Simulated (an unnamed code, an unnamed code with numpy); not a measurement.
# Band extrema and thermoelectric coefficients of WS2 (Tungstenite), part 4 of 4

Aim: where do the bands of WS2 (Tungstenite) have their extrema, how heavy are electrons and holes, and what Seebeck coefficient follows?

unnamed code; DFT PBEsol+D4, scalar-relativistic, plane waves, PAW; PAW set soft_1.

So far. Step 5 (Band mesh and path): On this path the gap is indirect, 0.80 eV, with the valence top at T and the conduction bottom between Γ and S0. The least direct gap is 2.00 eV. Step 8 (Curvature at the band edges): The refined gap is 0.791 eV, 21 meV under the value on the ground-state mesh, which misses an extremum. Spin–orbit coupling is left out, and with these heavy atoms it can move the edges and change the masses.

**9. Boltzmann transport at constant relaxation time**

Boltzmann transport with one relaxation time: doping only moves the chemical potential, and τ drops out of the Seebeck and Hall coefficients.

This step: DFT PBEsol+D4, scalar-relativistic, plane waves, PAW; PAW set soft_1 (unnamed code with numpy post-processing).

Numbers from this step:

| Property | Result |
| --- | --- |
| hole density-of-states mass at 300 K | 0.615 m_e, all valleys |
| electron density-of-states mass at 300 K | 1.69 m_e, all valleys; rough where light |
| gap used | 0.7914 eV |

Rigid bands, constant relaxation time; rows that the mesh does not resolve are left out; y agrees with x. Transport, by row, the first 40 of 48 rows:

```
T (K)  doping (cm^-3, + holes)  mu - E_VBM (eV)  S x (uV/K)  S z (uV/K)  sigma/tau x (1/(Ω m s))  sigma/tau z (1/(Ω m s))  kappa_e/tau x (W/(m K s))  kappa_e/tau z (W/(m K s))  S² sigma/tau x (W/(m K² s))  S² sigma/tau z (W/(m K² s))  R_H, B along z (cm³/C)  Lorenz number (1e-8 V²/K²)  conductivity mass (m_e)  minority/majority carriers  mean S with tau ~ 1/DOS (uV/K)
  300                 -1.00e21           0.9894       -51.9       -53.8                  4.15e19                  5.90e19                    2.88e14                    4.15e14                      1.12e11                      1.71e11                -0.00608                        2.33                    0.595                    2.90e-19                           -24.5
  300                 -3.00e20           0.8795      -104.1      -105.1                  1.38e19                  1.92e19                    8.76e13                    1.23e14                      1.49e11                      2.13e11                 -0.0207                        2.13                    0.542                    6.80e-17                           -68.8
  300                 -1.00e20           0.8226      -175.8      -176.8                  4.75e18                  6.60e18                    2.80e13                    3.92e13                      1.47e11                      2.06e11                 -0.0624                        1.97                    0.525                    1.80e-15                          -133.5
  300                 -3.00e19           0.7806        -270      -270.9                  1.44e18                  2.00e18                    8.13e12                    1.14e13                      1.05e11                      1.47e11                  -0.208                        1.88                    0.518                    3.10e-14                          -223.5
  300                 -1.00e19            0.749      -361.7      -362.6                  4.84e17                  6.70e17                    2.68e12                    3.74e12                      6.33e10                      8.81e10                  -0.624                        1.85                    0.516                    3.20e-13                          -313.8
  300                 -3.00e18           0.7167      -464.4      -465.3                  1.45e17                  2.01e17                    8.01e11                    1.12e12                      3.13e10                      4.36e10                   -2.08                        1.84                    0.516                    3.70e-12                          -415.9
  300                 -1.00e18            0.688      -558.8      -559.7                  4.84e16                  6.71e16                    2.67e11                    3.72e11                      1.51e10                      2.10e10                   -6.24                        1.84                    0.516                    3.30e-11                          -510.1
  300                 -1.00e17           0.6283        -757        -758                  4.85e15                  6.71e15                    2.67e10                    3.72e10                       2.78e9                       3.86e9                   -62.4                        1.84                    0.515                     3.40e-9                          -708.3
  300                  1.00e17           0.1239       628.5       629.9                  5.23e15                  3.30e15                    2.91e10                    1.84e10                       2.07e9                       1.31e9                    62.6                        1.86                    0.614                     3.40e-9                           580.6
  300                  1.00e18           0.0637       430.6       432.1                  5.23e16                  3.30e16                    2.92e11                    1.85e11                       9.70e9                       6.16e9                    6.26                        1.86                    0.614                    3.30e-11                           383.2
  300                  3.00e18           0.0338       337.3       338.7                  1.57e17                  9.89e16                    8.81e11                    5.57e11                      1.78e10                      1.13e10                    2.08                        1.87                    0.615                    3.40e-12                           290.8
  300                  1.00e19          -0.0024       238.1       239.3                  5.21e17                  3.29e17                    2.99e12                    1.89e12                      2.95e10                      1.89e10                   0.625                        1.91                    0.617                    2.50e-13                           194.4
  300                  3.00e19          -0.0448       155.1       155.9                  1.55e18                  9.84e17                    9.35e12                    5.94e12                      3.73e10                      2.39e10                   0.208                        2.01                    0.621                    1.60e-14                           117.5
  300                  1.00e20          -0.1202          83        83.6                  5.04e18                  3.21e18                    3.33e13                    2.14e13                      3.47e10                      2.25e10                  0.0626                        2.21                    0.636                    2.70e-16                              56
  300                  3.00e20          -0.2506        42.2        43.5                  1.44e19                  9.32e18                    1.02e14                    6.61e13                      2.56e10                      1.76e10                  0.0209                        2.36                    0.667                    5.70e-19                            24.9
  300                  1.00e21          -0.5284        19.8        21.6                  4.21e19                  2.88e19                    3.06e14                    2.10e14                      1.64e10                      1.35e10                 0.00632                        2.42                    0.748                    3.70e-24                             8.9
  600                 -1.00e21           0.9744      -101.8      -103.7                  3.98e19                  5.71e19                    5.25e14                    7.34e14                      4.12e11                      6.13e11                -0.00597                        2.18                    0.619                    2.30e-10                           -53.2
  600                 -3.00e20            0.853      -176.1      -178.2                  1.30e19                  1.84e19                    1.55e14                    2.19e14                      4.04e11                      5.83e11                 -0.0205                        1.99                    0.571                     8.00e-9                          -125.5
  600                 -1.00e20           0.7765      -260.5      -262.6                  4.46e18                  6.26e18                    5.06e13                    7.18e13                      3.03e11                      4.32e11                  -0.062                         1.9                    0.557                     1.10e-7                          -207.9
  600                 -3.00e19            0.707      -360.5      -362.5                  1.35e18                  1.90e18                    1.50e13                    2.13e13                      1.76e11                      2.49e11                  -0.207                        1.86                    0.552                     1.30e-6                          -306.7
  600                 -1.00e19           0.6481        -454        -456                  4.52e17                  6.33e17                    5.01e12                    7.10e12                      9.31e10                      1.32e11                  -0.621                        1.86                     0.55                     1.30e-5                          -399.8
  600                 -3.00e18           0.5851      -557.1      -559.2                  1.36e17                  1.90e17                    1.54e12                    2.15e12                      4.21e10                      5.95e10                   -2.07                        1.89                    0.549                     1.40e-4                          -502.2
  600                 -1.00e18           0.5281      -649.3      -652.7                  4.54e16                  6.35e16                    6.20e11                    7.86e11                      1.91e10                      2.70e10                   -6.17                        2.19                    0.549                      0.0013                            -589
  600                 -1.00e17           0.4146      -658.8      -754.9                  5.64e15                  7.45e15                    1.03e12                    7.36e11                       2.45e9                       4.24e9                   -38.8                        24.8                        -                         0.1                          -300.3
  600                  1.00e17           0.2974       562.6       416.5                  6.19e15                  4.34e15                    9.45e11                    1.17e12                       1.96e9                       7.53e8                    43.2                        30.5                        -                         0.1                             621
  600                  1.00e18           0.1834       519.5       518.7                  5.09e16                  3.25e16                    6.67e11                    5.12e11                      1.37e10                       8.73e9                    6.23                        2.29                    0.631                      0.0013                           472.8
  600                  3.00e18           0.1257       427.1       428.5                  1.52e17                  9.70e16                    1.72e12                    1.14e12                      2.78e10                      1.78e10                    2.09                         1.9                    0.632                     1.40e-4                           379.4
  600                  1.00e19           0.0599       325.2       326.8                  5.06e17                  3.23e17                    5.66e12                    3.67e12                      5.35e10                      3.45e10                   0.626                        1.87                    0.633                     1.20e-5                           278.3
  600                  3.00e19          -0.0068       235.1       236.6                  1.51e18                  9.65e17                    1.72e13                    1.12e13                      8.34e10                      5.40e10                   0.209                        1.91                    0.637                     1.10e-6                           190.5
  600                  1.00e20          -0.1019       145.4       147.2                  4.94e18                  3.17e18                    5.98e13                    3.90e13                      1.04e11                      6.87e10                  0.0627                        2.02                    0.648                     5.10e-8                           106.7
  600                  3.00e20          -0.2417        81.6          84                  1.42e19                  9.24e18                    1.87e14                    1.23e14                      9.43e10                      6.52e10                  0.0209                         2.2                    0.675                     1.10e-9                            51.3
  600                  1.00e21          -0.5226        40.8        42.8                  4.18e19                  2.87e19                    6.10e14                    4.09e14                      6.95e10                      5.25e10                 0.00633                        2.42                    0.753                    1.50e-12                            16.2
  900                 -1.00e21           0.9477      -146.4      -142.8                  3.78e19                  5.38e19                    7.26e14                    9.20e14                      8.11e11                      1.10e12                -0.00583                        2.04                    0.653                     3.30e-7                           -83.2
  900                 -3.00e20           0.8088      -229.8        -229                  1.22e19                  1.72e19                    2.18e14                    2.86e14                      6.42e11                      9.03e11                 -0.0202                        1.93                     0.61                     6.50e-6                          -167.4
  900                 -1.00e20           0.7088      -317.8      -317.6                  4.15e18                  5.86e18                    7.28e13                    9.58e13                      4.19e11                      5.91e11                  -0.061                        1.89                    0.597                     7.10e-5                            -255
  900                 -3.00e19           0.6102      -417.9      -418.6                  1.26e18                  1.77e18                    2.36e13                    2.99e13                      2.20e11                      3.11e11                  -0.203                           2                    0.592                     8.40e-4                            -352
  900                 -1.00e19           0.5239        -501      -507.3                  4.26e17                  5.98e17                    1.31e13                    1.34e13                      1.07e11                      1.54e11                   -0.59                        3.04                    0.587                      0.0076                          -410.5
  900                 -3.00e18           0.4354      -505.2        -560                  1.48e17                  1.99e17                    1.93e13                    1.46e13                      3.77e10                      6.25e10                   -1.43                          12                        -                       0.074                          -251.3
  900                 -1.00e18           0.3763      -302.3      -473.7                  8.90e16                  1.06e17                    2.95e13                    2.31e13                       8.13e9                      2.38e10                   -1.07                        32.1                        -                        0.34                           105.1
  900                 -1.00e17           0.3388       -47.6      -293.2                  8.03e16                  8.18e16                    3.23e13                    2.90e13                       1.82e8                       7.03e9                    0.41                        42.9                        -                        0.89                           299.2
```

Mean of the diagonal. Seebeck coefficient against p-type doping:

```
p-type doping (cm^-3)  300 K (μV/K)  600 K (μV/K)  900 K (μV/K)
               1.0e17           629           514         -67.8
               1.0e18           431           519           175
               3.0e18           338           428           371
               1.0e19           238           326           367
               3.0e19           155           236           286
               1.0e20          83.2           146           191
               3.0e20          42.6          82.4           117
               1.0e21          20.4          41.4          65.2
```

The density of states has structure finer than the step of the table below, so its rows give means over 0.1 eV, whole bins alone (the curve runs from -1.5 to 2.28 eV). Peaks (eV: height): 2.00: 4.59, 2.20: 4.68.

The density of states by energy, zero at the valence-band maximum; means over each step:

```
energy (eV)  density of states (states/eV/cell)
       -1.4                                1.78
       -1.3                                1.51
       -1.2                                1.25
       -1.1                               0.981
       -1.0                               0.785
       -0.9                               0.641
       -0.8                               0.422
       -0.7                               0.207
       -0.6                               0.181
       -0.5                               0.153
       -0.4                               0.130
       -0.3                               0.106
       -0.2                              0.0825
       -0.1                              0.0543
        0.0                              0.0125
        0.1                                   0
        0.2                                   0
        0.3                                   0
        0.4                                   0
        0.5                                   0
        0.6                                   0
        0.7                                   0
        0.8                              0.0719
        0.9                               0.269
        1.0                               0.430
        1.1                               0.651
        1.2                               0.949
        1.3                                1.22
        1.4                                1.50
        1.5                                1.88
        1.6                                2.07
        1.7                                2.17
        1.8                                2.30
        1.9                                3.02
        2.0                                4.29
        2.1                                4.19
        2.2                                4.28
```

The hot, lightly doped rows show conduction by both carriers. Its onset is set by the gap, which a semilocal level does not get right.

Settings: bands on 18×18×18 points, 3234 star functions (5 a point), sums on 120×120×120; no shift of the gap.

The thermal density-of-states mass of electrons, 1.7 mₑ, agrees with 1.7 mₑ from the curvature and the valley count.

**10. Outcome**

* gap: 0.791 eV, indirect
* valence-band maximum: T
* conduction-band minimum: k = (0, 0.18, -0.18)
* electron masses (mₑ): 0.392, 0.555, 0.58
* electron valleys: 6
* hole masses (mₑ): 0.522, 0.522, 0.832
* Seebeck coefficient at 300 K, n-type 1e19 cm⁻³ (x, y, z): -362, -362, -363 µV/K
* Seebeck coefficient at 300 K, p-type 1e19 cm⁻³ (x, y, z): 238, 238, 239 µV/K

WS2 (Tungstenite) has an indirect gap of 0.79 eV at this level, from T to k = (0, 0.18, -0.18), with conductivity masses of 0.49 mₑ (from the curvature) for electrons and 0.60 mₑ for holes. At 1e20 cm⁻³ and 300 K the power factor over τ is larger for electrons, by a factor of 5.4; equal relaxation times are assumed, which favours heavy bands. At low doping and high temperature, carriers excited across this gap cut the Seebeck coefficient and raise the Lorenz number. Between 1e17 and 1e18 cm⁻³ the Seebeck coefficient of holes falls by 198 µV/K, the (k/e) ln 10 = 198 µV/K a decade of a non-degenerate gas. The Lorenz number goes from 1.86 there (1.86 for one parabolic band at constant τ) to 2.42 at 1e21 cm⁻³, near the degenerate limit of 2.44, in 1e-8 V²/K². Semilocal functionals usually give gaps that are too small, and light masses that are too light along with them. Spin–orbit coupling is left out, which can shift and split bands of the heavier elements. The PAW files were made for PBE, whichever functional acts on the valence electrons.

Wall times in the study that this comes from, which may hold more runs than are used here (unnamed code, PBEsol+D4, WS2, 3 atoms, cutoff 420 eV), all on 4 threads of Arm Neoverse V1, shared host:

| run | k-mesh | dense mesh | runs | wall time |
| --- | --- | --- | --- | --- |
| SCF | 6×6×6 | – | 1 | 1 s |
| cell relaxation | 12×12×12 | – | 2 | 14 to 37 s each |
| SCF, dense-mesh levels and bands, from a saved state | 12×12×12 | 18×18×18 | 1 | 16 s |
| SCF and states at listed k-points, from a saved state | 12×12×12 | – | 3 | 5.2 to 7.8 s each |

Each time is that of one step. Some steps read the files of earlier runs, which need not all be listed here.

[Launcher and loader lines and one remark on files are left out of these logs.]

[Logs are printed without paths, hosts, clocks, repeated set-up lines and the standing remarks that a program may print on its own settings, such as how far it seeks lower states.]

[Hosts, paths, dates, database ids (printed as entryN), source tags and the programs' standing remarks are cut or masked in the printed files.]
